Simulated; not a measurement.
# From spin parameters to the magnetic ion

A crystal has the composition ZrMF6, where M is a 3d element. A calculation (PBE+U, spin-orbit coupling in second variation) gives:

- S: 3/2
- g: 1.9719 (isotropic)
- moment in its sphere: 2.24 μB

**Question.** Which ion is it, and why?

The crystal is ZrVF6, space group Fm-3m. The spin sits on V, with 6 F at 2.06 Å round it. With the usual charges of the other elements M must be +2. High-spin ions of that charge with S = 3/2 are d3 and d7, V and Co; the sign of the g shift picks V²⁺ d³. Low-spin ions are left aside. The shift is negative: in a shell less than half full the orbital moment opposes the spin.

Measured cost: 73 s on 2 threads of Intel Xeon Platinum 8259CL at 2.50GHz (Skylake/Cascade Lake), shared host (SCF, magnetic anisotropy and fields at the nuclei, PBE+U, spin-polarised, ZrVF6, 8 atoms, k-mesh 4×4×4, cutoff 420 eV).

[Hosts, paths, dates, database ids (printed as entryN), source tags and the programs' standing remarks are cut or masked in the printed files.]
